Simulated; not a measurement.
# Optical response of a layer of MnH2O2 (model structure), part 2 of 2

A sheet has no bulk dielectric constant, so the results for MnH2O2 (model structure) are given per area. The structure is a model built here, which may or may not match a known phase.

DFT, PBE+U, plane-wave PAW, default files, scalar-relativistic, independent-particle optical response without local fields.

So far: The structure; Relaxation.

### Step 3. Ground state and bands

The self-consistent density comes first; it also tells whether there is a gap, which decides the occupations and the need for a Drude term.

This step: DFT, PBE+U, plane-wave PAW, default files, scalar-relativistic, ground state.

The cell differs from the one that the last finished run ended in (c 32.291 → 19.070 Å).

File input.yaml:

```yaml
crystal:
  lattice:
    - [3.3907633634, 0.0, 0.0]
    - [-1.6953816817, 2.9364872109, 0.0]
    - [0.0, 0.0, 19.07]
  atoms:
    - { symbol: Mn, position: [0.3333333333, 0.6666666667, 0.5], spin: 4.0 }
    - { symbol: O, position: [0.0, 0.0, 0.5560085658] }
    - { symbol: O, position: [0.6666666667, 0.3333333333, 0.4439914342] }
    - { symbol: H, position: [0.0, 0.0, 0.6067021641] }
    - { symbol: H, position: [0.6666666667, 0.3333333333, 0.3932978359] }
magnetization:
  spin_polarized: true
kpoints:
  mp_grid: { grid: [9, 9, 1] }
  band_path:
    path:
      - [0.0, 0.0, 0.0]
      - [0.5, 0.0, 0.0]
      - [0.33333333, 0.33333333, 0.0]
      - [0.0, 0.0, 0.0]
    npoints: 20
scf:
  occupations: { method: fermi_dirac, width: 0.05 }
  n_extra_bands: 11
hamiltonian:
  xc: pbe
  pseudopotentials: { kind: paw }
  hubbard: [{ species: Mn, l: d, u_eff: 3.9 }]
output:
  forces: true
  stress: true
  populations: true
  write_bands: true
  write_density: true
  write_potential: true
  elf: true
  volumetric_format: npy
```

Launch:

```console
> dft run input.yaml --threads 4 --pin off --max-ram 8192MiB --backend cpu --events-out ev --progress --plain --runs-dir out
```

Numbers of over 12 decimals in the logs are rounded to 6 here.

The program printed:

```text
[...]
Crystal: 5 atoms, lattice volume = 189.879 Å³
Basis set: ecut = 420 eV, 3723 PW (Γ), exchange–correlation on 48×48×256 points (8 copies of the dense FFT grid, shifted against one another)
Bands: 26, of which v1, the nominal top of the filled ones, is band 15 counted from 1 (14 counted from 0)
Symmetry: 12 space group operations
[...]
k-points: 12 of 81
[...]
Starting moments: Σ|m| = 4 μB on 1 of 5 sites
[...]
SCF iter   1: F=—  HF=-5068.305161 eV  |F-HF|=—  |Δ(HF+E_count)|=         —  Δρ=5.01e-2 (↑5.01e-2 ↓4.35e-2)  dr2=1.22e1  dr2_m=1.31e0  M=5.000 μB ∫|m|=5.000 μB  β_m=1.00  ethr=3.10e-3  ⟨swp⟩=6.6  Hψ=3191  notcnv=0  defer=4
[...]
SCF iter  12: F=-5065.388484 eV  HF=-5065.388484 eV  |F-HF|=4.50e-8  |Δ(HF+E_count)|=   1.52e-7  Δρ=7.97e-6 (↑7.97e-6 ↓2.02e-6)  dr2=5.19e-8  dr2_m=4.23e-8  M=5.000 μB ∫|m|=5.000 μB  ethr=3.45e-10  ⟨swp⟩=16.1  Hψ=4699  notcnv=0
SCF 1 converged in 12 iterations: F = -5065.388484 eV  dr2 = 5.19e-8
[...]
WARN: The output density's exchange-correlation potential varies sharply where the density is thin. Do not read a vacuum level from v_tot or v_xc, or from such a field of the output density. On a cell that repeats whose density bears no net charge and no dipole along the vacuum's axis use v_es (v_loc + v_h of the components); under efield.dipole_correction with no amplitude use v_es + v_field, which holds any externa [...]
NSCF: frozen V_eff on 61 k-points
SCF converged after 12 iterations
Magnetization: 5.0000 μB (17.0000 up, 12.0000 down)
Absolute magnetization: 5.0002 μB (∫|ρ↑−ρ↓|, with the PAW one-centre terms)
[...]
Per-site moments (μB) at R_I (Å): [(4.313826, 0.919905), (0.024070, 0.398775), (0.024070, 0.398775), (0.00306941, 0.398775), (0.00306941, 0.398775)]
Free energy (F): -5065.388484 eV
[...]
Internal energy: -5065.388484 eV  (E = F + TS)
E sigma→0 (E₀):  -5065.388484 eV
Entropy (-TS):   -0.000000 eV (-0.000 meV/atom)
Fermi energy:    -0.187902 eV
[...]
--- Forces (eV/Å), atoms counted from 1 ---
  atom   1  Mn     0.00000000     0.00000000     0.00000000
  atom   2  O     -0.00000000    -0.00000000    -0.00141618
  atom   3  O     -0.00000000     0.00000000     0.00141618
  atom   4  H      0.00000000     0.00000000     0.00122038
  atom   5  H      0.00000000    -0.00000000    -0.00122038
  max |Σ_I F_I| component: 1.16e-18 eV/Å
--- Stress (GPa, compression-positive) ---
        0.006325       0.000000       0.000000
        0.000000       0.006325       0.000000
        0.000000       0.000000       0.003079
  P = ⅓ Tr σ = 0.0052 GPa (0.052 kbar)
--- Band table (eV; the first three rows and the last of 24) ---
  k-point 0 ↑: bands = [... 11 lower, -4.2796, -4.0246, -3.0146, -3.0146, -0.9997, -0.9997, 0.5394, 1.1977, ... 7 higher]
  k-point 1 ↑: bands = [... 11 lower, -4.3807, -4.0805, -3.1541, -2.9658, -1.2919, -1.0517, 0.8806, 1.4377, ... 7 higher]
  k-point 2 ↑: bands = [... 11 lower, -4.5343, -4.1684, -3.3107, -2.9781, -1.8878, -1.1365, 1.6884, 2.0586, ... 7 higher]
  k-point 11 ↓: bands = [... 11 lower, -3.6916, 3.9040, 4.0602, 4.0602, 4.6393, 4.6393, 5.8951, 5.8951, ... 7 higher]
Occupation matrices written to <dir>
--- Löwdin populations: 5 sites ---
  site symbol       q [e]    m [muB]
     0     Mn     13.6441     4.7962
     1      O      6.9462     0.0805
     2      O      6.9462     0.0805
     3      H      0.6189     0.0079
     4      H      0.6189     0.0079
  spilling = 0.007779 (of n_electrons = 29.000000)
```

Elapsed: 10 s, on 4 threads of Intel Xeon Platinum 8259CL at 2.50GHz (Skylake/Cascade Lake), shared host; peak memory 0.75 GiB; 36 s of CPU time.

In the SCF lines HF is the Harris–Foulkes energy and dr2 the Hartree energy of the density residual, in eV; the loop may stop once dr2 is under the threshold and the program's other checks hold. Hψ counts applications of the Hamiltonian.

This step gave:

| Item | Value |
| --- | --- |
| free energy | -5065.3885 eV |
| Fermi energy | -0.1879 eV |
| gap by band count | 1.539 eV |
| magnetization | 5.000 μB |
| absolute magnetization | 5.000 μB |
| site moments | 4.314, 0.02407, 0.02407, 0.003069, 0.003069 μB |
| electrons | 29 |
| symmetry operations | 12 |
| gap on the path | 1.539 eV |

There is a gap, 1.54 eV on the path, so no carriers' term is needed.

Both spins together. Electronic bands along the path, in eV, zero at the Fermi level; v1 is the highest filled band, c1 the lowest empty one:

```
  point     v4     v3     v2     v1    c1    c2    c3    c4
      Γ  -2.70  -2.70  -0.81  -0.81  0.73  1.00  1.39  1.50
halfway  -2.98  -2.83  -1.84  -0.96  2.12  2.26  2.40  2.45
      M  -3.40  -3.29  -2.38  -0.93  3.57  4.36  4.48  4.48
halfway  -3.39  -3.32  -2.11  -1.30  3.79  4.30  4.41  4.66
      K  -3.51  -3.50  -1.78  -1.78  4.09  4.25  4.25  4.83
halfway  -3.08  -2.83  -1.72  -1.26  2.53  2.61  2.70  2.77
      Γ  -2.70  -2.70  -0.81  -0.81  0.73  1.00  1.39  1.50
```

Spin density in the ca plane at fractional y = 0.000, with atoms of O and H within 0.2 Å of it.

Values in e/Å³, 5 rows by 16 columns, each cell a mean:
```
0.00 0.00 0.00 0.00 0.00 0.00 0.00 0.00 0.00 0.01 0.03 0.01 0.00 0.00 0.00 0.00
0.00 0.00 0.00 0.00 0.00 0.00 0.00 0.00 0.01 0.06 0.03 0.00 0.00 0.00 0.00 0.00
0.00 0.00 0.00 0.00 0.00 0.00 0.00 0.00 0.01 0.11 0.05 0.00 0.00 0.00 0.00 0.00
0.00 0.00 0.00 0.00 0.00 0.00 0.00 0.00 0.01 0.04 0.01 0.00 0.00 0.00 0.00 0.00
0.00 0.00 0.00 0.00 0.00 0.00 0.00 0.00 0.00 0.00 0.04 0.01 0.00 0.00 0.00 0.00
```
Atoms in or near the plane, at fractional coordinates: O at (0.56, 0.00), H at (0.61, 0.00).

Electrostatic potential energy in the ca plane at fractional y = 0.000, with atoms of O and H within 0.2 Å of it. With pseudopotentials it is smooth inside the atoms' cores, unlike the true potential.

Ten even steps from '0' (-21 eV) to '9' (3 eV), each cell a mean:
```
99999999999999999999999981001148999999999999
99999999999999999999999887447888999999999999
99999999999999999999998778999999999999999999
99999999999999999999987667899999999999999999
99999999999999999999987557899999999999999999
99999999999999999999998778999999999999999999
99999999999999999999998888789999999999999999
99999999999999999999999984004568999999999999
99999999999999999999999971000027899999999999
```
Atoms in or near the plane, at fractional coordinates: O at (0.56, 0.00), H at (0.61, 0.00).

### Step 4. Spectrum

The spectrum is a sum over vertical transitions between filled and empty bands at the fixed density, so many empty bands are needed.

This step: DFT, PBE+U, plane-wave PAW, default files, scalar-relativistic, independent-particle optical response without local fields.

input.yaml, the sections that differ from step 3:

```yaml
kpoints:
  mp_grid: { grid: [9, 9, 1] }
scf:
  occupations: { method: gaussian, width: 0.02 }
output:
  optics:
    e_range: [0, 10]
    de: 0.05
    sigma: 0.15
    nscf_kmesh: { grid: [12, 12, 1] }
    bands: { spectra_wanted_up_to: 10 }
# crystal, magnetization, hamiltonian: as in step 3
```

The program printed:

```text
[...]
Crystal: 5 atoms, lattice volume = 189.879 Å³
Basis set: ecut = 420 eV, 3723 PW (Γ)
Bands: 22, of which v1, the nominal top of the filled ones, is band 15 counted from 1 (14 counted from 0)
Symmetry: 12 space group operations
[...]
k-points: 12 of 81
[...]
Starting moments: Σ|m| = 4 μB on 1 of 5 sites
[...]
SCF iter   1: F=—  HF=-5068.305736 eV  |F-HF|=—  |Δ(HF+E_count)|=         —  Δρ=5.02e-2 (↑5.02e-2 ↓4.35e-2)  dr2=1.22e1  dr2_m=1.31e0  M=5.000 μB ∫|m|=5.000 μB  β_m=1.00  ethr=3.10e-3  ⟨swp⟩=7.6  Hψ=2817  notcnv=0
[...]
SCF iter  15: F=-5065.388557 eV  HF=-5065.388557 eV  |F-HF|=1.73e-11  |Δ(HF+E_count)|=  8.82e-11  Δρ=4.33e-8 (↑4.33e-8 ↓4.01e-8)  dr2=8.76e-13  dr2_m=2.63e-12  M=5.000 μB ∫|m|=5.000 μB  ethr=1.00e-12  ⟨swp⟩=3.4  Hψ=1240  notcnv=0
SCF 1 converged in 15 iterations: F = -5065.388557 eV  dr2 = 8.76e-13
[...]
output.optics: what the bands over the 41 summed would add to eps1, eps2 and the energy-loss function is held between a lower and an upper bound (10 Lanczos steps). eps1, eps2 and their loss function (loss_summed_bands) are given on every row as the summed bands alone make them. Along an axis, on a row where the two bounds hold the loss function to about 1 % of the greater of itself and 0.5 % of |1/eps|, its cell (loss_completed) is given, with the completed eps1 and eps2 that it is formed of (a cell that is left empty reads nan in the table and null in the record). The two bounds hold it so along every axis on all 201 rows up to 10.000 eV. [rest of the remark cut]
SCF converged after 15 iterations
Magnetization: 5.0000 μB (17.0000 up, 12.0000 down)
Absolute magnetization: 5.0002 μB (∫|ρ↑−ρ↓|, with the PAW one-centre terms)
[...]
Per-site moments (μB) at R_I (Å): [(4.313818, 0.919905), (0.024071, 0.398775), (0.024071, 0.398775), (0.00306878, 0.398775), (0.00306878, 0.398775)]
Free energy (F): -5065.388557 eV
[...]
Internal energy: -5065.388557 eV  (E = F + TS)
E sigma→0 (E₀):  -5065.388557 eV
Fermi energy:    -0.229641 eV
[...]
--- Band table (eV; the first three rows and the last of 24) ---
  k-point 0 ↑: bands = [... 11 lower, -4.2791, -4.0241, -3.0145, -3.0145, -0.9994, -0.9994, 0.5399, 1.1994, ... 3 higher]
  k-point 1 ↑: bands = [... 11 lower, -4.3803, -4.0800, -3.1539, -2.9656, -1.2916, -1.0514, 0.8813, 1.4394, ... 3 higher]
  k-point 2 ↑: bands = [... 11 lower, -4.5339, -4.1679, -3.3104, -2.9779, -1.8875, -1.1362, 1.6893, 2.0603, ... 3 higher]
  k-point 11 ↓: bands = [... 11 lower, -3.6915, 3.9044, 4.0606, 4.0606, 4.6398, 4.6398, 5.8958, 5.8958, ... 3 higher]
Occupation matrices written to <dir>
```

It took 36 s on 4 threads; peak memory 1.2 GiB; 2.2 min of CPU time.

This step gave:

- static polarisability along x: 0.8887 Å
- onset (0.5 % absorbance, or the direct gap if higher): 3.458 eV
- strongest absorbance peak: 8.770 eV
- peak absorbance: 5.769 %
- least direct gap on the mesh: 1.539 eV
- bands summed: 41
- spectra valid up to: 14.15 eV
- program's estimate of the k-sum error in Im epsilon: 0.09 %
- electrons in the f-sum: 9.208

Absorbance of the free sheet, E ∥ x or y against photon energy; read off at these points:

```
photon energy (eV)  absorbance of the free sheet, E ∥ x or y (%)
             1.250                                        2.3e-5
             1.500                                       0.00602
             1.750                                        0.0450
             2.000                                        0.0933
             2.250                                         0.360
             2.500                                         0.425
             2.750                                         0.372
             3.000                                         0.341
             3.250                                         0.327
             3.500                                         0.618
             3.750                                          1.46
             3.850                                          1.51
             4.000                                          1.43
             4.250                                          1.34
             4.500                                          1.14
             4.750                                          1.01
             5.000                                         0.991
             5.250                                          1.38
             5.500                                          1.43
             5.750                                          1.28
             6.000                                          1.53
             6.250                                          1.68
             6.500                                          2.61
             6.750                                          3.66
             7.000                                          3.61
             7.250                                          3.71
             7.500                                          4.14
             7.750                                          4.79
             8.000                                          5.09
             8.200                                          5.50
             8.250                                          5.43
             8.500                                          4.40
             8.750                                          5.76
             9.000                                          5.54
             9.250                                          4.58
             9.500                                          3.48
             9.750                                          3.30
            10.000                                          3.74
```

The Im polarisability per area, E ∥ x or y has structure finer than the step of the table below, so its rows give means over 0.5 eV, whole bins alone (the curve runs from 0 to 10 eV). Peaks (eV: height): 2.35: 0.293, 3.80: 0.633, 8.20: 1.12, 8.75: 1.10.

The Im polarisability per area, E ∥ x or y by photon energy; means over each step:

```
photon energy (eV)  Im polarisability per area, E ∥ x or y (Å)
               1.0                                      2.1e-6
               1.5                                      0.0119
               2.0                                       0.102
               2.5                                       0.260
               3.0                                       0.181
               3.5                                       0.330
               4.0                                       0.575
               4.5                                       0.408
               5.0                                       0.339
               5.5                                       0.404
               6.0                                       0.396
               6.5                                       0.647
               7.0                                       0.864
               7.5                                       0.915
               8.0                                        1.06
               8.5                                       0.969
               9.0                                        1.00
               9.5                                       0.623
```

Table of Re polarisability per area, E ∥ x or y by photon energy:

photon energy (eV), Re polarisability per area, E ∥ x or y (Å) and a bar:
```
     0.00       0.89 #####################
     0.25       0.89 #####################
     0.50       0.90 ######################
     0.75       0.90 ######################
     1.00       0.92 ######################
     1.25       0.94 #######################
     1.50       0.98 ########################
     1.75       1.02 #########################
     2.00       1.08 ##########################
     2.25       1.11 ###########################
     2.50       0.95 #######################
     2.75       0.93 ######################
     3.00       0.96 #######################
     3.25       1.04 #########################
     3.50       1.25 ##############################
     3.75       1.09 ##########################
     4.00       0.86 #####################
     4.25       0.77 ##################
     4.50       0.75 ##################
     4.75       0.78 ###################
     5.00       0.87 #####################
     5.25       0.92 ######################
     5.50       0.83 ####################
     5.75       0.91 ######################
     6.00       0.96 #######################
     6.25       1.09 ##########################
     6.50       1.14 ###########################
     6.75       1.06 ##########################
     7.00       0.84 ####################
     7.25       0.84 ####################
     7.50       0.82 ####################
     7.75       0.75 ##################
     8.00       0.65 ###############
     8.25       0.41 ##########
     8.50       0.46 ###########
     8.75       0.39 #########
     9.00       0.18 ####
     9.25       0.01 
     9.50       0.10 ##
     9.75       0.26 ######
    10.00       0.24 ######
```

### Step 5. Summary of results

- gap on the path: 1.54 eV
- static polarisability along x: 0.889 Å
- onset (0.5 % absorbance, or the direct gap if higher): 3.46 eV
- strongest absorbance peak: 8.77 eV
- peak absorbance: 5.77 %

What this shows: At this level (PBE+U, independent particles) the MnH2O2 sheet has a static in-plane polarisability of 0.89 Å and absorbs 0.4 % of green light at normal incidence. The absorbance passes 0.5 % only at 3.46 eV, 1.92 eV above the least direct gap: the lowest transitions are weak or forbidden for this polarisation, or few states take part. In the base run the highest peak of the absorbance is 5.8 % of normally incident light, at 8.77 eV (E ∥ x, up to 10 eV). Excitons and phonon-assisted transitions are missing, and so are local fields. In the base run ε includes the program's bounded estimate of what the bands above those summed add. The magnetic state comes from one start and need not be the lowest. In the base run the cell is 19.1 Å high, and the in-plane polarisability is (ε − 1) times that height over 4π; a run in another cell uses its own height.

[Logs are printed without paths, hosts, clocks, repeated set-up lines and the standing remarks that a program may print on its own settings, such as how far it seeks lower states.]

[Hosts, paths, dates, database ids (printed as entryN), source tags and the programs' standing remarks are cut or masked in the printed files.]
